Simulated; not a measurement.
## GeS2 (model structure) sheet: optical absorption

Wanted: the polarisability per area and the absorbance of a GeS2 (model structure) sheet. The structure is a model built here, which may or may not match a known phase.

Method: DFT, PBE, plane-wave PAW, default files, scalar-relativistic, independent-particle optical response without local fields.

## (1) Set-up

The cell holds 3 atoms: 1 Ge and 2 S. Its edges and angles: a = 3.496 Å, b = 3.496 Å, c = 29.358 Å, α = 90.0°, β = 90.0°, γ = 120.0°. All Sn replaced by Ge in a single layer of SnS2. Vacuum lies along c. The height across the vacuum is the one that the program set for its solve, not the one typed.

As a file:

```cif
data_structure
_symmetry_space_group_name_H-M 'P 1'
_symmetry_Int_Tables_number 1
_cell_length_a 3.4957
_cell_length_b 3.4957
_cell_length_c 29.3578
_cell_angle_alpha 90.000
_cell_angle_beta 90.000
_cell_angle_gamma 120.000
_cell_volume 310.69
loop_
_atom_site_label
_atom_site_type_symbol
_atom_site_fract_x
_atom_site_fract_y
_atom_site_fract_z
_atom_site_occupancy
Ge1 Ge 0.00000 0.00000 0.32226 1
S2 S 0.66667 0.33333 0.36959 1
S3 S 0.33333 0.66667 0.27494 1
```

## (2) Relaxation

Spectra hang on bond lengths, so the cell is first brought to its minimum.

This step: DFT, PBE, plane-wave PAW, default files, scalar-relativistic, relaxation.

input.yaml reads:

```yaml
crystal:
  lattice:
    - [3.49574092, 0.0, 0.0]
    - [-1.74787046, 3.02740044, 0.0]
    - [0.0, 0.0, 18.92206428]
  atoms:
    - { symbol: Ge, position: [0.0, 0.0, 0.49999125] }
    - { symbol: S, position: [0.66666667, 0.33333333, 0.57342993] }
    - { symbol: S, position: [0.33333333, 0.66666667, 0.42657007] }
  periodic: [true, true, false]
kpoints:
  mp_grid: { grid: [9, 9, 1] }
scf:
  occupations: { method: fermi_dirac, width: 0.05 }
hamiltonian:
  xc: pbe
  pseudopotentials: { kind: paw }
output:
  forces: true
  stress: true
relax:
  f_tol: 0.02
  max_steps: 50
  cell: {}
```

Run with:

```bash
dft run input.yaml --threads 4 --pin off --max-ram 8192MiB --backend cpu --events-out ev --progress --plain --runs-dir out
```

Numbers of over 12 decimals in the logs are rounded to 6 here.

The log of the run:

```text
Warning: crystal.periodic: the lattice vector that does not repeat stood 0.000° off the slab's normal, 18.922 Å along it as the deck builds it. The run solves the slab on a vector along the normal, 29.358 Å long, with every atom where it was (on the deck's vector they left 16.14 Å outside them, and the widest stretch free of ions among them is 1.39 Å). A fractional position that the run reports is one of the run's ce [...]
Warning: the atoms were moved onto the symmetric positions of the space group found under crystal.symmetry.tolerance 1.0e-5 (fractional; no operation is sought that the atoms, as they stand in a round, miss by more than twice it, and no atom is moved by as much as it), and the run uses the moved positions. Before a round's move an operation carried an atom to 2.21e-4 Å from where it should land, the largest such dist [...]
crystal.periodic: the lattice vector that does not repeat stood 0.000° off the slab's normal, 18.922 Å along it as the deck builds it. The run solves the slab on a vector along the normal, 29.358 Å long, with every atom where it was (on the deck's vector they left 16.14 Å outside them, and the widest stretch free of ions among them is 1.39 Å). A fractional position that the run reports is one of the run's cell, which [...]
Engine: dft, x86_64-unknown-linux-gnu
Pseudopotentials: kind: paw
Pseudopotential: Ge, paw, valence charge 14, recommended cutoff 420 eV (normal), Ge.paw
Pseudopotential: S, paw, valence charge 6, recommended cutoff 420 eV (normal), S.paw
Functional definition: PBE
  parameter kappa = 0.804
  parameter beta = 0.066725
  exchange = pbe_x(kappa = kappa, mu = beta*pi^2/3)
  correlation = pbe_c(beta = beta)
Crystal: 3 atoms, lattice volume = 310.694 Å³
Basis set: ecut = 420 eV, 6045 PW (Γ), exchange–correlation on 48×48×400 points (8 copies of the dense FFT grid, shifted against one another)
Bands: 17, of which v1, the nominal top of the filled ones, is band 13 counted from 1 (12 counted from 0)
Symmetry: 12 space group operations
Space group: P-3m1 (ITA 164), of the structure as read, at distance tolerance 6.8e-5 Å
k-points: 12 of 81
Non-local potential: Ge, projectors of the file, l = 0: 2, l = 1: 2, l = 2: 3, l = 3: 1
Non-local potential: S, projectors of the file, l = 0: 2, l = 1: 2, l = 2: 2
PAW form: soft (Blöchl's): semilocal exchange-correlation on the pseudo side does not see the compensation charge
PAW one-centre angular grid: Ge, 590 points (default); XC on 64 Gauss nodes
PAW one-centre angular grid: S, 110 points (default); XC on 64 Gauss nodes
Initial density: superposition of atomic densities (neutral atoms: chi_scale 0, normalization atom), corrected by the library's trained network
Initial wavefunctions: pseudopotential atomic-orbital guess
Functional: x = pbe(κ = 0.804, μ = 0.219515), c = pbe(β = 0.066725)
SCF iter   1: F=—  HF=-6099.693406 eV  |F-HF|=—  |Δ(HF+E_count)|=         —  Δρ=1.01e-3  dr2=1.01e-2  ethr=1.77e-3  ⟨swp⟩=12.1  Hψ=1754  notcnv=0
preconditioner: auto → none  [insulator: Δε(μ)=0.861 eV  Ē_g=10.023 eV  σ=0.050 eV  W_gap=1.00  n_scr=16 (ndim 8)  ℏωp=8.4 eV  f_vac=0.774  D(μ)=0.00/eV (n_scr^D=0)  ε∞_Penn≈1.7]
SCF iter   2: F=—  HF=-6099.694320 eV  |F-HF|=—  |Δ(HF+E_count)|=   9.15e-4  Δρ=8.16e-4  dr2=6.48e-3  ethr=3.90e-5  ⟨swp⟩=3.7  Hψ=594  notcnv=0
SCF iter   3: F=—  HF=-6099.693048 eV  |F-HF|=—  |Δ(HF+E_count)|=   1.27e-3  Δρ=3.24e-4  dr2=2.34e-4  ethr=2.49e-5  ⟨swp⟩=2.0  Hψ=269  notcnv=0
SCF iter   4: F=—  HF=-6099.693952 eV  |F-HF|=—  |Δ(HF+E_count)|=   9.04e-4  Δρ=1.23e-4  dr2=3.66e-5  ethr=8.99e-7  ⟨swp⟩=3.0  Hψ=443  notcnv=0
SCF iter   5: F=—  HF=-6099.693987 eV  |F-HF|=—  |Δ(HF+E_count)|=   3.47e-5  Δρ=4.99e-5  dr2=6.69e-6  ethr=1.41e-7  ⟨swp⟩=2.5  Hψ=378  notcnv=0
SCF iter   6: F=—  HF=-6099.694001 eV  |F-HF|=—  |Δ(HF+E_count)|=   1.35e-5  Δρ=1.28e-5  dr2=1.23e-6  ethr=2.57e-8  ⟨swp⟩=3.0  Hψ=421  notcnv=0
SCF iter   7: F=-6099.694000 eV  HF=-6099.694000 eV  |F-HF|=2.55e-8  |Δ(HF+E_count)|=   3.72e-7  Δρ=2.03e-6  dr2=3.21e-8  ethr=3.85e-10  ⟨swp⟩=5.0  Hψ=1097  notcnv=0
SCF 1 converged in 7 iterations: F = -6099.694000 eV  dr2 = 3.21e-8
  greatest PAW one-centre occupation: 0.999 electrons in one spin orbital (limit 2), on the Ge atom at site 0 (counted from 0), in its partial waves of l = 2
relax step   1: F+E_penalty+E_count = -6099.69400023 eV  Δ(F+E_penalty+E_count) = +0.000e0 eV  max|allowed force component| = 6.625e-2 eV/Å  Δτ_max = 0.0000 Å  P = -1.577 N/m  Ω = 310.694 Å³  fix = [c, alpha, beta]  reactions: c +0.000 N/m  (7 SCF iters, dr2 threshold 1.00e-7 eV, accepted)
Crystal: 3 atoms, lattice volume = 302.625 Å³
Basis set: ecut = 420 eV, 5859 PW (Γ), exchange–correlation on 48×48×400 points (8 copies of the dense FFT grid, shifted against one another)
Initial density: handed on by an earlier stage of this run
Initial wavefunctions: those handed on with the density
iter 1 solved again at ethr=9.21e-6 eV; its pass at ethr=3.10e-3 eV (dr2=2.40e-3 eV) is discarded
SCF iter   1: F=—  HF=-6099.707122 eV  |F-HF|=—  |Δ(HF+E_count)|=         —  Δρ=9.07e-4  dr2=2.73e-3  ethr=9.21e-6  ⟨swp⟩=2.9  Hψ=1863  notcnv=0
preconditioner: auto → none  [insulator: Δε(μ)=0.788 eV  Ē_g=10.109 eV  σ=0.050 eV  W_gap=1.00  n_scr=16 (ndim 8)  ℏωp=8.5 eV  f_vac=0.771  D(μ)=0.00/eV (n_scr^D=0)  ε∞_Penn≈1.7]
SCF iter   2: F=—  HF=-6099.706212 eV  |F-HF|=—  |Δ(HF+E_count)|=   9.11e-4  Δρ=3.69e-4  dr2=4.06e-4  ethr=9.21e-6  ⟨swp⟩=2.2  Hψ=287  notcnv=0
SCF iter   3: F=—  HF=-6099.706199 eV  |F-HF|=—  |Δ(HF+E_count)|=   1.23e-5  Δρ=1.58e-4  dr2=3.09e-4  ethr=1.56e-6  ⟨swp⟩=2.8  Hψ=331  notcnv=0
SCF iter   4: F=—  HF=-6099.706129 eV  |F-HF|=—  |Δ(HF+E_count)|=   7.02e-5  Δρ=5.54e-5  dr2=7.49e-6  ethr=1.19e-6  ⟨swp⟩=2.7  Hψ=296  notcnv=0
SCF iter   5: F=—  HF=-6099.706077 eV  |F-HF|=—  |Δ(HF+E_count)|=   5.24e-5  Δρ=1.94e-5  dr2=5.94e-7  ethr=2.88e-8  ⟨swp⟩=3.6  Hψ=472  notcnv=0
SCF iter   6: F=-6099.706077 eV  HF=-6099.706077 eV  |F-HF|=8.71e-9  |Δ(HF+E_count)|=   2.25e-7  Δρ=2.97e-6  dr2=1.34e-8  ethr=1.15e-9  ⟨swp⟩=6.1  Hψ=906  notcnv=0
SCF 2 converged in 6 iterations: F = -6099.706077 eV  dr2 = 1.34e-8
relax step   2: F+E_penalty+E_count = -6099.70607712 eV  Δ(F+E_penalty+E_count) = -1.208e-2 eV  max|allowed force component| = 1.888e-1 eV/Å  Δτ_max = 0.0208 Å  P = -0.390 N/m  Ω = 302.625 Å³  energy of the carried Pulay correction = +1.831e-4 eV  fix = [c, alpha, beta]  reactions: c -0.000 N/m  (6 SCF iters, dr2 threshold 3.00e-7 eV, accepted)
Crystal: 3 atoms, lattice volume = 299.084 Å³
Basis set: ecut = 420 eV, 5823 PW (Γ), exchange–correlation on 48×48×400 points (8 copies of the dense FFT grid, shifted against one another)
iter 1 solved again at ethr=1.87e-5 eV; its pass at ethr=3.10e-3 eV (dr2=4.86e-3 eV) is discarded
SCF iter   1: F=—  HF=-6099.695621 eV  |F-HF|=—  |Δ(HF+E_count)|=         —  Δρ=1.32e-3  dr2=5.08e-3  ethr=1.87e-5  ⟨swp⟩=2.2  Hψ=1727  notcnv=0
preconditioner: auto → none  [insulator: Δε(μ)=0.910 eV  Ē_g=10.344 eV  σ=0.050 eV  W_gap=1.00  n_scr=16 (ndim 8)  ℏωp=8.6 eV  f_vac=0.774  D(μ)=0.00/eV (n_scr^D=0)  ε∞_Penn≈1.7]
SCF iter   2: F=—  HF=-6099.694455 eV  |F-HF|=—  |Δ(HF+E_count)|=   1.17e-3  Δρ=5.62e-4  dr2=1.02e-3  ethr=1.87e-5  ⟨swp⟩=2.0  Hψ=278  notcnv=0
SCF iter   3: F=—  HF=-6099.694424 eV  |F-HF|=—  |Δ(HF+E_count)|=   3.05e-5  Δρ=2.91e-4  dr2=4.62e-4  ethr=3.92e-6  ⟨swp⟩=2.1  Hψ=300  notcnv=0
SCF iter   4: F=—  HF=-6099.694346 eV  |F-HF|=—  |Δ(HF+E_count)|=   7.78e-5  Δρ=8.51e-5  dr2=1.48e-5  ethr=1.78e-6  ⟨swp⟩=2.4  Hψ=280  notcnv=0
SCF iter   5: F=—  HF=-6099.694280 eV  |F-HF|=—  |Δ(HF+E_count)|=   6.61e-5  Δρ=3.15e-5  dr2=2.59e-6  ethr=5.68e-8  ⟨swp⟩=3.0  Hψ=404  notcnv=0
SCF iter   6: F=-6099.694280 eV  HF=-6099.694280 eV  |F-HF|=1.98e-8  |Δ(HF+E_count)|=   3.74e-7  Δρ=7.01e-6  dr2=8.04e-8  ethr=1.15e-9  ⟨swp⟩=5.2  Hψ=1159  notcnv=0
SCF 3 converged in 6 iterations: F = -6099.694280 eV  dr2 = 8.04e-8
relax step   3: F+E_penalty+E_count = -6099.69427993 eV  Δ(F+E_penalty+E_count) = +1.180e-2 eV  max|allowed force component| = 4.235e-1 eV/Å  Δτ_max = 0.0421 Å  P = +1.102 N/m  Ω = 299.084 Å³  energy of the carried Pulay correction = +2.650e-4 eV  fix = [c, alpha, beta]  (6 SCF iters, dr2 threshold 3.00e-7 eV, rejected (line search))
[...]
relax step   4: F+E_penalty+E_count = -6099.70908125 eV  Δ(F+E_penalty+E_count) = -3.004e-3 eV  max|allowed force component| = 6.654e-3 eV/Å  Δτ_max = 0.0136 Å  P = -0.034 N/m  Ω = 301.921 Å³  energy of the carried Pulay correction = +1.993e-4 eV  fix = [c, alpha, beta]  reactions: c -0.000 N/m  (9 SCF iters, accepted)
Initial wavefunctions: pseudopotential atomic-orbital guess (no wavefunctions were taken with the density)
iter 1 solved again at ethr=1.25e-6 eV; its pass at ethr=3.10e-3 eV (dr2=3.26e-4 eV) is discarded
SCF iter   1: F=—  HF=-6099.708954 eV  |F-HF|=—  |Δ(HF+E_count)|=         —  Δρ=7.23e-6  dr2=5.10e-8  ethr=1.25e-6  ⟨swp⟩=4.8  Hψ=2493  notcnv=0
eigensolver tolerance schedule: the retry pair's looser diagonalisation over-reported the residual by 6400.24 of it (diagonalisation noise at an unbounded share of the residual, at the tolerance the schedule requests for it); recorded, not acted on — ethr = c·dr2/N_el stays at c = 1.0e-1
preconditioner: auto → none  [insulator: Δε(μ)=0.820 eV  Ē_g=10.171 eV  σ=0.050 eV  W_gap=1.00  n_scr=16 (ndim 8)  ℏωp=8.5 eV  f_vac=0.773  D(μ)=0.00/eV (n_scr^D=0)  ε∞_Penn≈1.7]
SCF iter   2: F=—  HF=-6099.708882 eV  |F-HF|=—  |Δ(HF+E_count)|=   7.15e-5  Δρ=3.61e-6  dr2=1.50e-8  ethr=1.96e-10  ⟨swp⟩=5.1  Hψ=744  notcnv=0
SCF iter   3: F=—  HF=-6099.708882 eV  |F-HF|=—  |Δ(HF+E_count)|=   5.24e-8  Δρ=3.43e-6  dr2=1.16e-7  ethr=5.77e-11  ⟨swp⟩=3.2  Hψ=417  notcnv=0
SCF iter   4: F=—  HF=-6099.708882 eV  |F-HF|=—  |Δ(HF+E_count)|=   3.49e-8  Δρ=1.17e-6  dr2=1.74e-9  ethr=5.77e-11  ⟨swp⟩=3.1  Hψ=416  notcnv=0
SCF iter   5: F=—  HF=-6099.708882 eV  |F-HF|=—  |Δ(HF+E_count)|=  9.70e-10  Δρ=3.83e-7  dr2=4.12e-10  ethr=6.70e-12  ⟨swp⟩=3.4  Hψ=460  notcnv=0
SCF iter   6: F=—  HF=-6099.708882 eV  |F-HF|=—  |Δ(HF+E_count)|=  4.79e-10  Δρ=1.16e-7  dr2=2.34e-11  ethr=1.59e-12  ⟨swp⟩=2.7  Hψ=407  notcnv=0
SCF iter   7: F=-6099.708882 eV  HF=-6099.708882 eV  |F-HF|=2.82e-11  |Δ(HF+E_count)|=  3.27e-11  Δρ=4.03e-8  dr2=3.13e-12  ethr=1.00e-12  ⟨swp⟩=8.8  Hψ=1274  notcnv=0
SCF 5 converged in 7 iterations: F = -6099.708882 eV  dr2 = 3.13e-12
relax step   5: F+E_penalty+E_count = -6099.70888238 eV  Δ(F+E_penalty+E_count) = +1.989e-4 eV  max|allowed force component| = 6.607e-3 eV/Å  Δτ_max = 0.0000 Å  P = -0.034 N/m  Ω = 301.921 Å³  fix = [c, alpha, beta]  reactions: c -0.000 N/m  stress off target by 3.38e-2 N/m on what of the cell is left free  SCF on the basis re-selected at this cell (its energy is not comparable with the rows above)  (7 SCF iters)
basis re-selected at this cell: Δ(F+E_penalty+E_count) = +1.989e-4 eV, ΔP = +0.000 N/m vs the last step (what re-selecting the basis moved, of the pressure what is left beyond the Pulay correction that the steps carried, after the strain that the cell walked since its last selection, with what the two solves' SCF thresholds leave and, on support functions, any second-order correction that the steps lacked; it is no m [...]
SCF converged after 7 iterations
Free energy (F): -6099.708882 eV
Harris-Foulkes:  -6099.708882 eV  (|F-HF|=2.82e-11)
Internal energy: -6099.708838 eV  (E = F + TS)
E sigma→0 (E₀):  -6099.708860 eV
Entropy (-TS):   -0.000044 eV (-0.015 meV/atom)
Fermi energy:    -6.057531 eV
--- Per-component energies (eV) ---
  E_band       = -497.039420
  E_kinetic    = 323.736567
  E_local      = -38916.552241  (includes V_loc(G=0)·N_el)
  E_nonlocal   = 478.319249
  E_hartree    = 19091.408217
  E_xc         = -268.468639
  E_vxc        = -237.898935  (∫ρ·V_xc dr)
  E_paw        = -3223.295334  (= ΣΔE_a)
  E_vpaw       = -327.460716  (= ΣTr[D̂ρ^β])
  E_aug_tail   = 0.000324  (compensation charges beyond the density's cutoff)
  E_ewald      = 16415.143020
  E_smearing   = -0.000044  (= −TS)
  E_closure    = 0.000000  (closes the sum)
  Σ components = -6099.708882   (vs F -6099.708882, Δ=0.00e0)
--- Forces (eV/Å), atoms counted from 1 ---
  atom   1  Ge    -0.00000000     0.00000000     0.00000000
  atom   2  S     -0.00000000    -0.00000000    -0.00660713
  atom   3  S      0.00000000     0.00000000     0.00660713
  max |Σ_I F_I| component: 1.85e-17 eV/Å
--- 2D stress c σ (N/m, compression-positive) ---
       -0.033803      -0.000000      -0.000000
        0.000000      -0.033803       0.000000
       -0.000000       0.000000      -0.000000
  P = ½ c Tr σ = -0.0338 N/m
--- Relaxed structure (4 steps of the walk, 3 accepted, 1 SCFs on fresh bases) ---
  F+E_penalty+E_count = -6099.70888238 eV   max|allowed force component| = 6.607e-3 eV/Å   (the final SCF, on the basis selected at the relaxed cell)
  cell:  # Å, volume = 301.9210 Å³
    - [3.446035, 0.0, 0]
    - [-1.723018, 2.984354, 0]
    - [0, 0, 29.357783]
  atoms:
    - { symbol: Ge, position: [0, 0, 0.322265] }
    - { symbol: S, position: [0.666667, 0.333333, 0.369840] }
    - { symbol: S, position: [0.333333, 0.666667, 0.274690] }
```

Wall time 4.4 s (4 threads of Intel Xeon Platinum 8488C (Sapphire Rapids), shared host); peak memory 0.64 GiB.

With the open boundary the program solves in a cell lengthened to 29.4 Å along the normal; volumes below are of that cell.

The steps of the relaxation:

```csv
step,energy less that of the first step (eV),largest force component (eV/Å),volume (Å³)
1,0.0000,0.0662,310.69
2,-0.0121,0.1888,302.62
3,-0.0003,0.4235,299.08
4,-0.0151,0.0067,301.92
5*,-0.0149,0.0066,301.92
```

Relaxation steps marked * repeat the geometry before them on a plane-wave basis chosen anew for their cell, so energy and pressure can jump there. Relaxation step 3 was tried and not accepted.

The run keeps the 12 symmetry operations that it works with, so distortions that break them were not tested.

```csv
cell as run,before,after,change
a (Å),3.496,3.446,-1.4 %
b (Å),3.496,3.446,-1.4 %
```

The relaxed structure:

```
Ge S
1.0
     3.44604    0.00000    0.00000
    -1.72302    2.98435    0.00000
     0.00000    0.00000   29.35778
Ge S
1 2
Direct
  0.00000 0.00000 0.32226
  0.66667 0.33333 0.36984
  0.33333 0.66667 0.27469
```

The relaxation ends with a largest force component of 0.0066 eV/Å.

[end of part 1 of 2]

[Logs are printed without paths, hosts, clocks, repeated set-up lines and the standing remarks that a program may print on its own settings, such as how far it seeks lower states.]

[Hosts, paths, dates, database ids (printed as entryN), source tags and the programs' standing remarks are cut or masked in the printed files.]
